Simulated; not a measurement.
# The vacancy V_N (site 1) in Si3N4 (P6_3/m) at charge +3

Wanted: the geometry of V_N (site 1) at charge +3 in Si3N4 (P6_3/m), and the states that it brings. We take a cell of 126 host atoms with 1 N taken out.

Calculated with an electronic-structure code; plane-wave PAW DFT, PBEsol; relaxation and single points of a defect supercell at fixed charge in a uniform background.

## (1) Set-up

The cell holds 125 atoms: 54 Si and 71 N. Cell: a = 12.810 Å, b = 12.810 Å, c = 8.469 Å, α = 90.0°, β = 90.0°, γ = 120.0°. It derives from Si3N4 (space group P6_3/m). Nearest the centre at fractional (0.576, 0.453, 0.583): Si59 at 1.69 Å, Si100 at 1.69 Å, Si56 at 1.69 Å, N62 at 2.70 Å, N81 at 2.73 Å, N122 at 2.73 Å, N74 at 2.73 Å, N115 at 2.73 Å. The cell carries charge +3.

Known beforehand: the electronic dielectric constant, (4.29, 4.29, 4.37), and the static one, (8.29, 8.29, 8.25), from a response run on this crystal (DFPT, PBEsol) at that run's own cell.

The relaxed host is scaled by −3.0 % along all axes; the dielectric constants are those of the unstrained host.

The cell's shortest repeat is 8.5 Å.

The run is spin-polarised, with the moment locked to 2 μB.

## (2) Relaxation, PBEsol

Random displacements of about 0.05 Å break the site symmetry at the start, so that the relaxation can reach a distorted minimum if there is one. Forces are taken at one point at (¼, ¼, ¼). The cell holds 3 electrons fewer than the neutral one, with a uniform background that keeps it neutral on the whole. The moment is locked at 2 μB to get this spin state; other moments, where tried, are runs of their own.

qp3_M2.relax/input.yaml

```yaml
crystal:
  lattice:
    - [11.09358531, 6.40488446, 0.0]
    - [-11.09358531, 6.40488446, 0.0]
    - [0.0, 0.0, 8.46884431]
  atoms:
    - { symbol: Si, position: [0.01950046, 0.80655545, 0.25] }
    - { symbol: Si, position: [0.3528338, 0.47322211, 0.25] }
    - { symbol: Si, position: [0.68616713, 0.13988878, 0.25] }
    - { symbol: Si, position: [0.21294502, 0.01950046, 0.08333333] }
    - { symbol: Si, position: [0.54627835, 0.68616713, 0.08333333] }
    - { symbol: Si, position: [0.87961168, 0.3528338, 0.08333333] }
    - { symbol: Si, position: [0.13988878, 0.45372165, 0.08333333] }
    - { symbol: Si, position: [0.47322211, 0.12038832, 0.08333333] }
    - { symbol: Si, position: [0.80655545, 0.78705498, 0.08333333] }
    - { symbol: Si, position: [0.19344455, 0.21294502, 0.25] }
    - { symbol: Si, position: [0.52677789, 0.87961168, 0.25] }
    - { symbol: Si, position: [0.86011122, 0.54627835, 0.25] }
    - { symbol: Si, position: [0.12038832, 0.6471662, 0.25] }
    - { symbol: Si, position: [0.45372165, 0.31383287, 0.25] }
    - { symbol: Si, position: [0.78705498, 0.98049954, 0.25] }
    - { symbol: Si, position: [0.31383287, 0.86011122, 0.08333333] }
    - { symbol: Si, position: [0.6471662, 0.52677789, 0.08333333] }
    - { symbol: Si, position: [0.98049954, 0.19344455, 0.08333333] }
    - { symbol: "N", position: [0.0, 0.66666667, 0.25] }
    - { symbol: "N", position: [0.33333333, 0.33333333, 0.25] }
    - { symbol: "N", position: [0.66666667, 0.0, 0.25] }
    - { symbol: "N", position: [0.0, 0.33333333, 0.08333333] }
    - { symbol: "N", position: [0.33333333, 0.0, 0.08333333] }
    - { symbol: "N", position: [0.66666667, 0.66666667, 0.08333333] }
    - { symbol: "N", position: [0.21345843, 0.45653274, 0.25] }
    - { symbol: "N", position: [0.54679176, 0.12319941, 0.25] }
    - { symbol: "N", position: [0.8801251, 0.78986608, 0.25] }
    - { symbol: "N", position: [0.09025902, 0.8801251, 0.08333333] }
    - { symbol: "N", position: [0.42359235, 0.54679176, 0.08333333] }
    - { symbol: "N", position: [0.75692569, 0.21345843, 0.08333333] }
    - { symbol: "N", position: [0.12319941, 0.57640765, 0.08333333] }
    - { symbol: "N", position: [0.45653274, 0.24307431, 0.08333333] }
    - { symbol: "N", position: [0.78986608, 0.90974098, 0.08333333] }
    - { symbol: "N", position: [0.21013392, 0.09025902, 0.25] }
    - { symbol: "N", position: [0.54346726, 0.75692569, 0.25] }
    - { symbol: "N", position: [0.87680059, 0.42359235, 0.25] }
    - { symbol: "N", position: [0.1198749, 0.21013392, 0.08333333] }
    - { symbol: "N", position: [0.45320824, 0.87680059, 0.08333333] }
    - { symbol: "N", position: [0.78654157, 0.54346726, 0.08333333] }
    - { symbol: "N", position: [0.24307431, 0.78654157, 0.25] }
    - { symbol: "N", position: [0.57640765, 0.45320824, 0.25] }
    - { symbol: "N", position: [0.90974098, 0.1198749, 0.25] }
    - { symbol: Si, position: [0.01950046, 0.80655545, 0.58333333] }
    - { symbol: Si, position: [0.3528338, 0.47322211, 0.58333333] }
    - { symbol: Si, position: [0.68616713, 0.13988878, 0.58333333] }
    - { symbol: Si, position: [0.21294502, 0.01950046, 0.41666667] }
    - { symbol: Si, position: [0.54627835, 0.68616713, 0.41666667] }
    - { symbol: Si, position: [0.87961168, 0.3528338, 0.41666667] }
    - { symbol: Si, position: [0.13988878, 0.45372165, 0.41666667] }
    - { symbol: Si, position: [0.47322211, 0.12038832, 0.41666667] }
    - { symbol: Si, position: [0.80655545, 0.78705498, 0.41666667] }
    - { symbol: Si, position: [0.19344455, 0.21294502, 0.58333333] }
    - { symbol: Si, position: [0.52677789, 0.87961168, 0.58333333] }
    - { symbol: Si, position: [0.86011122, 0.54627835, 0.58333333] }
    - { symbol: Si, position: [0.12038832, 0.6471662, 0.58333333] }
    - { symbol: Si, position: [0.45372165, 0.31383287, 0.58333333] }
    - { symbol: Si, position: [0.78705498, 0.98049954, 0.58333333] }
    - { symbol: Si, position: [0.31383287, 0.86011122, 0.41666667] }
    - { symbol: Si, position: [0.6471662, 0.52677789, 0.41666667] }
    - { symbol: Si, position: [0.98049954, 0.19344455, 0.41666667] }
    - { symbol: "N", position: [0.0, 0.66666667, 0.58333333] }
    - { symbol: "N", position: [0.33333333, 0.33333333, 0.58333333] }
    - { symbol: "N", position: [0.66666667, 0.0, 0.58333333] }
    - { symbol: "N", position: [0.0, 0.33333333, 0.41666667] }
    - { symbol: "N", position: [0.33333333, 0.0, 0.41666667] }
    - { symbol: "N", position: [0.66666667, 0.66666667, 0.41666667] }
    - { symbol: "N", position: [0.21345843, 0.45653274, 0.58333333] }
    - { symbol: "N", position: [0.54679176, 0.12319941, 0.58333333] }
    - { symbol: "N", position: [0.8801251, 0.78986608, 0.58333333] }
    - { symbol: "N", position: [0.09025902, 0.8801251, 0.41666667] }
    - { symbol: "N", position: [0.42359235, 0.54679176, 0.41666667] }
    - { symbol: "N", position: [0.75692569, 0.21345843, 0.41666667] }
    - { symbol: "N", position: [0.12319941, 0.57640765, 0.41666667] }
    - { symbol: "N", position: [0.45653274, 0.24307431, 0.41666667] }
    - { symbol: "N", position: [0.78986608, 0.90974098, 0.41666667] }
    - { symbol: "N", position: [0.21013392, 0.09025902, 0.58333333] }
    - { symbol: "N", position: [0.54346726, 0.75692569, 0.58333333] }
    - { symbol: "N", position: [0.87680059, 0.42359235, 0.58333333] }
    - { symbol: "N", position: [0.1198749, 0.21013392, 0.41666667] }
    - { symbol: "N", position: [0.45320824, 0.87680059, 0.41666667] }
    - { symbol: "N", position: [0.78654157, 0.54346726, 0.41666667] }
    - { symbol: "N", position: [0.24307431, 0.78654157, 0.58333333] }
    - { symbol: "N", position: [0.90974098, 0.1198749, 0.58333333] }
    - { symbol: Si, position: [0.01950046, 0.80655545, 0.91666667] }
    - { symbol: Si, position: [0.3528338, 0.47322211, 0.91666667] }
    - { symbol: Si, position: [0.68616713, 0.13988878, 0.91666667] }
    - { symbol: Si, position: [0.21294502, 0.01950046, 0.75] }
    - { symbol: Si, position: [0.54627835, 0.68616713, 0.75] }
    - { symbol: Si, position: [0.87961168, 0.3528338, 0.75] }
    - { symbol: Si, position: [0.13988878, 0.45372165, 0.75] }
    - { symbol: Si, position: [0.47322211, 0.12038832, 0.75] }
    - { symbol: Si, position: [0.80655545, 0.78705498, 0.75] }
    - { symbol: Si, position: [0.19344455, 0.21294502, 0.91666667] }
    - { symbol: Si, position: [0.52677789, 0.87961168, 0.91666667] }
    - { symbol: Si, position: [0.86011122, 0.54627835, 0.91666667] }
    - { symbol: Si, position: [0.12038832, 0.6471662, 0.91666667] }
    - { symbol: Si, position: [0.45372165, 0.31383287, 0.91666667] }
    - { symbol: Si, position: [0.78705498, 0.98049954, 0.91666667] }
    - { symbol: Si, position: [0.31383287, 0.86011122, 0.75] }
    - { symbol: Si, position: [0.6471662, 0.52677789, 0.75] }
    - { symbol: Si, position: [0.98049954, 0.19344455, 0.75] }
    - { symbol: "N", position: [0.0, 0.66666667, 0.91666667] }
    - { symbol: "N", position: [0.33333333, 0.33333333, 0.91666667] }
    - { symbol: "N", position: [0.66666667, 0.0, 0.91666667] }
    - { symbol: "N", position: [0.0, 0.33333333, 0.75] }
    - { symbol: "N", position: [0.33333333, 0.0, 0.75] }
    - { symbol: "N", position: [0.66666667, 0.66666667, 0.75] }
    - { symbol: "N", position: [0.21345843, 0.45653274, 0.91666667] }
    - { symbol: "N", position: [0.54679176, 0.12319941, 0.91666667] }
    - { symbol: "N", position: [0.8801251, 0.78986608, 0.91666667] }
    - { symbol: "N", position: [0.09025902, 0.8801251, 0.75] }
    - { symbol: "N", position: [0.42359235, 0.54679176, 0.75] }
    - { symbol: "N", position: [0.75692569, 0.21345843, 0.75] }
    - { symbol: "N", position: [0.12319941, 0.57640765, 0.75] }
    - { symbol: "N", position: [0.45653274, 0.24307431, 0.75] }
    - { symbol: "N", position: [0.78986608, 0.90974098, 0.75] }
    - { symbol: "N", position: [0.21013392, 0.09025902, 0.91666667] }
    - { symbol: "N", position: [0.54346726, 0.75692569, 0.91666667] }
    - { symbol: "N", position: [0.87680059, 0.42359235, 0.91666667] }
    - { symbol: "N", position: [0.1198749, 0.21013392, 0.75] }
    - { symbol: "N", position: [0.45320824, 0.87680059, 0.75] }
    - { symbol: "N", position: [0.78654157, 0.54346726, 0.75] }
    - { symbol: "N", position: [0.24307431, 0.78654157, 0.91666667] }
    - { symbol: "N", position: [0.57640765, 0.45320824, 0.91666667] }
    - { symbol: "N", position: [0.90974098, 0.1198749, 0.91666667] }
  host:
    repeats: [1, 1, 3]
    atoms:
      - { symbol: Si, position: [0.01950046, 0.80655545, 0.75] }
      - { symbol: Si, position: [0.3528338, 0.47322211, 0.75] }
      # ... 40 more atoms of the perfect host
total_charge: 3
basis:
  ecutwfc: 420
  xc_grid: 2
hamiltonian:
  xc: pbesol
  pseudopotentials: { kind: paw, paw: { folder: soft_1 }, xc_functional: pbe }
kpoints:
  mp_grid: { grid: [1, 1, 1], shift: [0.25, 0.25, 0.25] }
magnetization:
  spin_polarized: true
  initial_magnetization: 2
  spin_locking: { lock_magnetization: hard }
scf:
  occupations: { method: fixed }
  max_iter: 80
output:
  forces: true
  charged_corrections:
    epsilon: [4.29, 4.29, 4.37]
    static_epsilon: [8.29, 8.29, 8.25]
    defect_position: [0.576408, 0.453208, 0.583333]
relax:
  f_tol: 0.02
  max_steps: 80
  random_displacement: { amplitude: 0.05, seed: 1173 }
checkpoint:
  write: "../qp3_M2.relax.run"
  compress: false
  write_wavefunctions: true
  write_every: 100000
```

Started as:

```console
$ dft run input.yaml --threads 4 --pin off --max-ram 15073MiB --backend cpu --events-out ev --progress --plain --runs-dir out
```

Numbers of over 12 decimals in the logs are rounded to 6 here.

The program printed:

```text
[... repeated set-up lines and file paths are left out, and long positions are rounded to six places ...]
Engine: dft, aarch64-unknown-linux-gnu
Pseudopotentials: kind: paw
Pseudopotential: Si, paw, valence charge 4, recommended cutoff 420 eV (normal), soft_1/Si.paw
Pseudopotential: N, paw, valence charge 5, recommended cutoff 420 eV (normal), soft_1/N.paw
Functional definition: PBEsol
  exchange = pbesol_x
  correlation = pbesol_c
Crystal: 125 atoms, lattice volume = 1203.476 Å³
Basis set: ecut = 420 eV, 23609 PW (Γ), exchange–correlation on 180×180×120 points (8 copies of the dense FFT grid, shifted against one another)
Bands: 410, of which v1, the nominal top of the filled ones, is band 284 counted from 1 (283 counted from 0)
Symmetry: 1 space group operations
k-points: 1
Non-local potential: Si, projectors of the file, l = 0: 2, l = 1: 2, l = 2: 1
Non-local potential: N, projectors of the file, l = 0: 2, l = 1: 2, l = 2: 1
PAW form: soft (Blöchl's): semilocal exchange-correlation on the pseudo side does not see the compensation charge
PAW frozen core: Si, regenerated for the run's functional, and the local potential with it (the file was generated under x = pbe(κ = 0.804, μ = 0.219515), c = pbe(β = 0.066725))
PAW frozen core: N, regenerated for the run's functional, and the local potential with it (the file was generated under x = pbe(κ = 0.804, μ = 0.219515), c = pbe(β = 0.066725))
PAW one-centre angular grid: Si, 110 points (default); XC on 64 Gauss nodes
PAW one-centre angular grid: N, 110 points (default); XC on 64 Gauss nodes
Initial density: superposition of atomic densities (chi_scale 0.1, normalization cell, long waves kept (reshape's long-wave potential 0.19 eV rms))
Starting moments: Σ|m| = 2 μB on 125 of 125 sites
Initial wavefunctions: pseudopotential atomic-orbital guess
Functional: x = pbesol(κ = 0.804, μ = 0.123457), c = pbesol(β = 0.046)
SCF iter   1: F=—  HF=-60714.121277 eV  |F-HF|=—  |Δ(HF+E_count)|=         —  Δρ=8.64e-2 (↑8.64e-2 ↓8.63e-2)  dr2=3.67e2  dr2_m=1.48e-1  M=2.000 μB ∫|m|=2.016 μB  β_m=0.30  ethr=3.10e-3  ⟨swp⟩=5.0  Hψ=3012  notcnv=0  defer=246
preconditioner: auto → Resta (q_TF=auto, 2.407 Å⁻¹)  ε∞=3.5  [insulator: Δε(μ)=0.123 eV  Ē_g=16.245 eV  n_scr=270 (ndim 8)  ℏωp=25.5 eV  f_vac=0.004  ε∞_Penn≈3.5]
spin=Collinear: Resta preconditioning applied to the charge; magnetization (m = ρ↑ − ρ↓) channel mixes plain (no charge-response kernel on spin).
SCF iter   2: F=—  HF=-60623.511714 eV  |F-HF|=—  |Δ(HF+E_count)|=    9.06e1  Δρ=4.47e-2 (↑4.47e-2 ↓4.34e-2)  dr2=9.36e1  dr2_m=6.30e-2  M=2.000 μB ∫|m|=2.159 μB  β_m=0.44  ethr=3.10e-3  ⟨swp⟩=3.5  Hψ=1417  notcnv=0  defer=248
SCF iter   3: F=—  HF=-60595.454330 eV  |F-HF|=—  |Δ(HF+E_count)|=    2.81e1  Δρ=1.54e-2 (↑1.52e-2 ↓1.54e-2)  dr2=6.16e0  dr2_m=1.43e-2  M=2.000 μB ∫|m|=2.078 μB  β_m=0.63  ethr=3.10e-3  ⟨swp⟩=3.5  Hψ=1564  notcnv=0  defer=248
SCF iter   4: F=—  HF=-60594.494930 eV  |F-HF|=—  |Δ(HF+E_count)|=   9.59e-1  Δρ=7.92e-3 (↑4.57e-3 ↓7.92e-3)  dr2=2.73e0  dr2_m=8.17e-2  M=2.000 μB ∫|m|=2.156 μB  β_m=0.59  ethr=1.08e-3  ⟨swp⟩=3.5  Hψ=1213  notcnv=0  defer=248
SCF iter   5: F=—  HF=-60594.317234 eV  |F-HF|=—  |Δ(HF+E_count)|=   1.78e-1  Δρ=4.94e-3 (↑1.80e-3 ↓4.94e-3)  dr2=1.23e0  dr2_m=4.33e-2  M=2.000 μB ∫|m|=2.135 μB  β_m=0.49  ethr=4.80e-4  ⟨swp⟩=2.0  Hψ=1012  notcnv=0  defer=248
SCF iter   6: F=—  HF=-60594.201367 eV  |F-HF|=—  |Δ(HF+E_count)|=   1.16e-1  Δρ=1.76e-3 (↑9.26e-4 ↓1.76e-3)  dr2=1.33e-1  dr2_m=4.99e-3  M=2.000 μB ∫|m|=2.113 μB  β_m=0.51  ethr=2.16e-4  ⟨swp⟩=1.5  Hψ=712  notcnv=0  defer=248
SCF iter   7: F=—  HF=-60594.204270 eV  |F-HF|=—  |Δ(HF+E_count)|=   2.90e-3  Δρ=1.00e-3 (↑6.73e-4 ↓1.00e-3)  dr2=5.08e-2  dr2_m=1.62e-3  M=2.000 μB ∫|m|=2.120 μB  β_m=0.62  ethr=2.34e-5  ⟨swp⟩=3.0  Hψ=1063  notcnv=0  defer=248
[...]
Magnetization: 2.0000 μB (285.0000 up, 283.0000 down)
Absolute magnetization: 2.1378 μB (∫|ρ↑−ρ↓|, with the PAW one-centre terms)
Spin contamination: 0.0010 ħ² per cell (⟨S²⟩ above its minimum at these occupations)
Per-site moments (μB) at R_I (Å): [(-3.381574308598344e-5, 0.697330), (-0.000114003, 0.695357), (-0.000233303, 0.695352), [... 122 left out ...]
Free energy (F): -60601.112358 eV
Harris-Foulkes:  -60601.112358 eV  (|F-HF|=2.55e-10)
Internal energy: -60601.112358 eV  (E = F + TS)
E sigma→0 (E₀):  -60601.112358 eV
Fermi energy:    8.858169 (↑ 8.859599, ↓ 8.834031) eV
--- Per-component energies (eV) ---
  E_band       = 929.377663
  E_kinetic    = 12047.994182
  E_local      = -17607.603930  (includes V_loc(G=0)·N_el)
  E_nonlocal   = 3703.363569
  E_hartree    = 6260.896805
  E_xc         = -7369.647998
  E_vxc        = -8124.649518  (∫ρ·V_xc dr)
  E_paw        = -35703.662577  (= ΣΔE_a)
  E_vpaw       = -1611.588010  (= ΣTr[D̂ρ^β])
  E_aug_tail   = 0.068382  (compensation charges beyond the density's cutoff)
  E_ewald      = -21936.220085
  E_core_change = 3.699294  (= ΣΔE_core)
  E_smearing   = -0.000000  (= −TS)
  E_closure    = -0.000000  (closes the sum)
  E_deformation_potential = 53.233556  (in the stress; not in F)
  Σ components = -60601.112358   (vs F -60601.112358, Δ=0.00e0)
--- Forces (eV/Å), atoms counted from 1 ---
  atom   1  Si    -0.00008627    -0.00093783     0.00043407
  atom   2  Si     0.00023923    -0.00016140     0.00083265
  [... 53 atoms left out ...]
  atom  56  Si    -0.00185042    -0.00247316    -0.00152107
  [... 2 atoms left out ...]
  atom  59  Si    -0.00008645    -0.00298174     0.00161650
  [... 2 atoms left out ...]
  atom  62  N      0.00132172     0.00045570     0.00091548
  [... 3 atoms left out ...]
  atom  66  N      0.00085024     0.00149988    -0.00076914
  [... 7 atoms left out ...]
  atom  74  N     -0.00108032     0.00138871    -0.00033811
  [... 6 atoms left out ...]
  atom  81  N      0.00169258     0.00096027     0.00022887
  [... 18 atoms left out ...]
  atom 100  Si    -0.00103281    -0.00167706    -0.00253304
  [... 6 atoms left out ...]
  atom 107  N      0.00047354     0.00156466     0.00017664
  [... 7 atoms left out ...]
  atom 115  N     -0.00027552     0.00009209    -0.00061521
  [... 6 atoms left out ...]
  atom 122  N      0.00266109     0.00129436     0.00015312
  [... 3 atoms left out ...]
  max |Σ_I F_I| component: 4.76e-6 eV/Å
--- Charged-cell corrections in eV (Makov–Payne, q = +3.000 e, ε = [8.290, 8.290, 8.250]) ---
  F (periodic)     = -60601.112358  (uncorrected; the corrections below are reported, never added to it)
  E_corr1          = +2.025366  (monopole, q²α_M/2ε̄L, of the cell on which ε is isotropic)
  F Makov-Payne    = -60599.086992  (F + E_corr1; no measured alignment; for a localised charge, not one spread in a band: unchecked)
  no potential alignment in this run, which stands beside a crystal: run the host's input off dft write-host-input, and read the two finished runs by dft place-levels (neither reads a slab, a wire or a sheet, whose cell leaves a vacuum)
--- Band table (eV) ---
  k-point 0 ↑: bands = ["-9.4028", "-9.2166", "-9.2120", "-8.7164", [... 402 left out ...] "18.8095", "18.8488", "18.8831", "18.9009"]
  k-point 0 ↓: bands = ["-9.3783", "-9.1961", "-9.1826", "-8.6915", [... 402 left out ...] "18.8223", "18.8639", "18.8963", "18.9148"]
--- Relaxed structure (9 steps of the walk, 8 accepted, 0 SCFs on fresh bases) ---
  F+E_penalty+E_count = -60601.11235792 eV   max|allowed force component| = 2.982e-3 eV/Å
  atoms:
    - { symbol: Si, position: [0.022091, 0.807411, 0.250077] }
    - { symbol: Si, position: [0.357623, 0.474617, 0.249343] }
    [... 53 atoms left out ...]
    - { symbol: Si, position: [0.461653, 0.318748, 0.582858] }
    [... 2 atoms left out ...]
    - { symbol: Si, position: [0.637599, 0.521290, 0.421628] }
    [... 2 atoms left out ...]
    - { symbol: N, position: [0.342314, 0.339278, 0.582670] }
[...]
- { symbol: N, position: [0.664089, 0.663605, 0.421372] }
[...]
- { symbol: N, position: [0.468695, 0.248840, 0.418714] }
[...]
- { symbol: N, position: [0.776326, 0.535507, 0.420036] }
    [... 18 atoms left out ...]
    - { symbol: Si, position: [0.637603, 0.521221, 0.744099] }
    [... 6 atoms left out ...]
    - { symbol: N, position: [0.664162, 0.663673, 0.744381] }
    [... 7 atoms left out ...]
    - { symbol: N, position: [0.468393, 0.248794, 0.747100] }
    [... 6 atoms left out ...]
    - { symbol: N, position: [0.776196, 0.535129, 0.745791] }
    [... 3 atoms left out ...]
[key lines of the parts left out:]
SCF converged after 11 iterations
```

It took 10 min on 4 threads of Arm Neoverse V2, shared host; peak memory 5.1 GiB.

Relaxation path:

```
step  energy less that of the first step (eV)  largest force component (eV/Å)
   1                                   0.0000                          3.9601
   2                                  -4.2718                          2.6514
   3                                  -6.8511                          0.3057
   4                                  -6.8691                          0.4465
   5                                  -6.8885                          0.0902
   6                                  -6.8907                          0.0956
   7                                  -6.8912                          0.0425
   8                                  -6.8908                          0.0555
   9                                  -6.8917                          0.0030
```

Relaxation step 8 was tried and not accepted.

The atoms that moved most (Å, from the sites as typed, ahead of the random displacement, the mean shift of all atoms taken out):

```
 atom      dx      dy      dz  length
  N74   0.070   0.115   0.021   0.136
 N115   0.067   0.113  -0.021   0.133
 N122  -0.023  -0.119  -0.032   0.126
  N81  -0.026  -0.116   0.032   0.123
Si100  -0.046  -0.097  -0.046   0.116
 Si59  -0.046  -0.096   0.046   0.116
  N62   0.033   0.096  -0.002   0.101
 Si56   0.032   0.083   0.000   0.089
```

The largest force component ends at 0.0030 eV/Å, within the tolerance of 0.02 eV/Å. The energy fell by 6.89 eV, counted from the randomly displaced start.

The atoms nearest to the centre after the run:

```
 atom  distance (Å)
Si100         1.595
 Si59         1.602
 Si56         1.611
  N62         2.597
 N122         2.619
  N81         2.623
 N115         2.659
  N74         2.662
 N107         2.713
  N66         2.717
```

[end of part 1 of 2]

[Logs are printed without paths, hosts, clocks, repeated set-up lines and the standing remarks that a program may print on its own settings, such as how far it seeks lower states.]

[Hosts, paths, dates, database ids (printed as entryN), source tags and the programs' standing remarks are cut or masked in the printed files.]

[A defect's name tells the site on which it was built; relaxed atoms can leave that site.]

[For some hosts the program warned that the k-mesh of the response run may be too coarse for force constants and the static dielectric constant; such warnings are not shown here.]
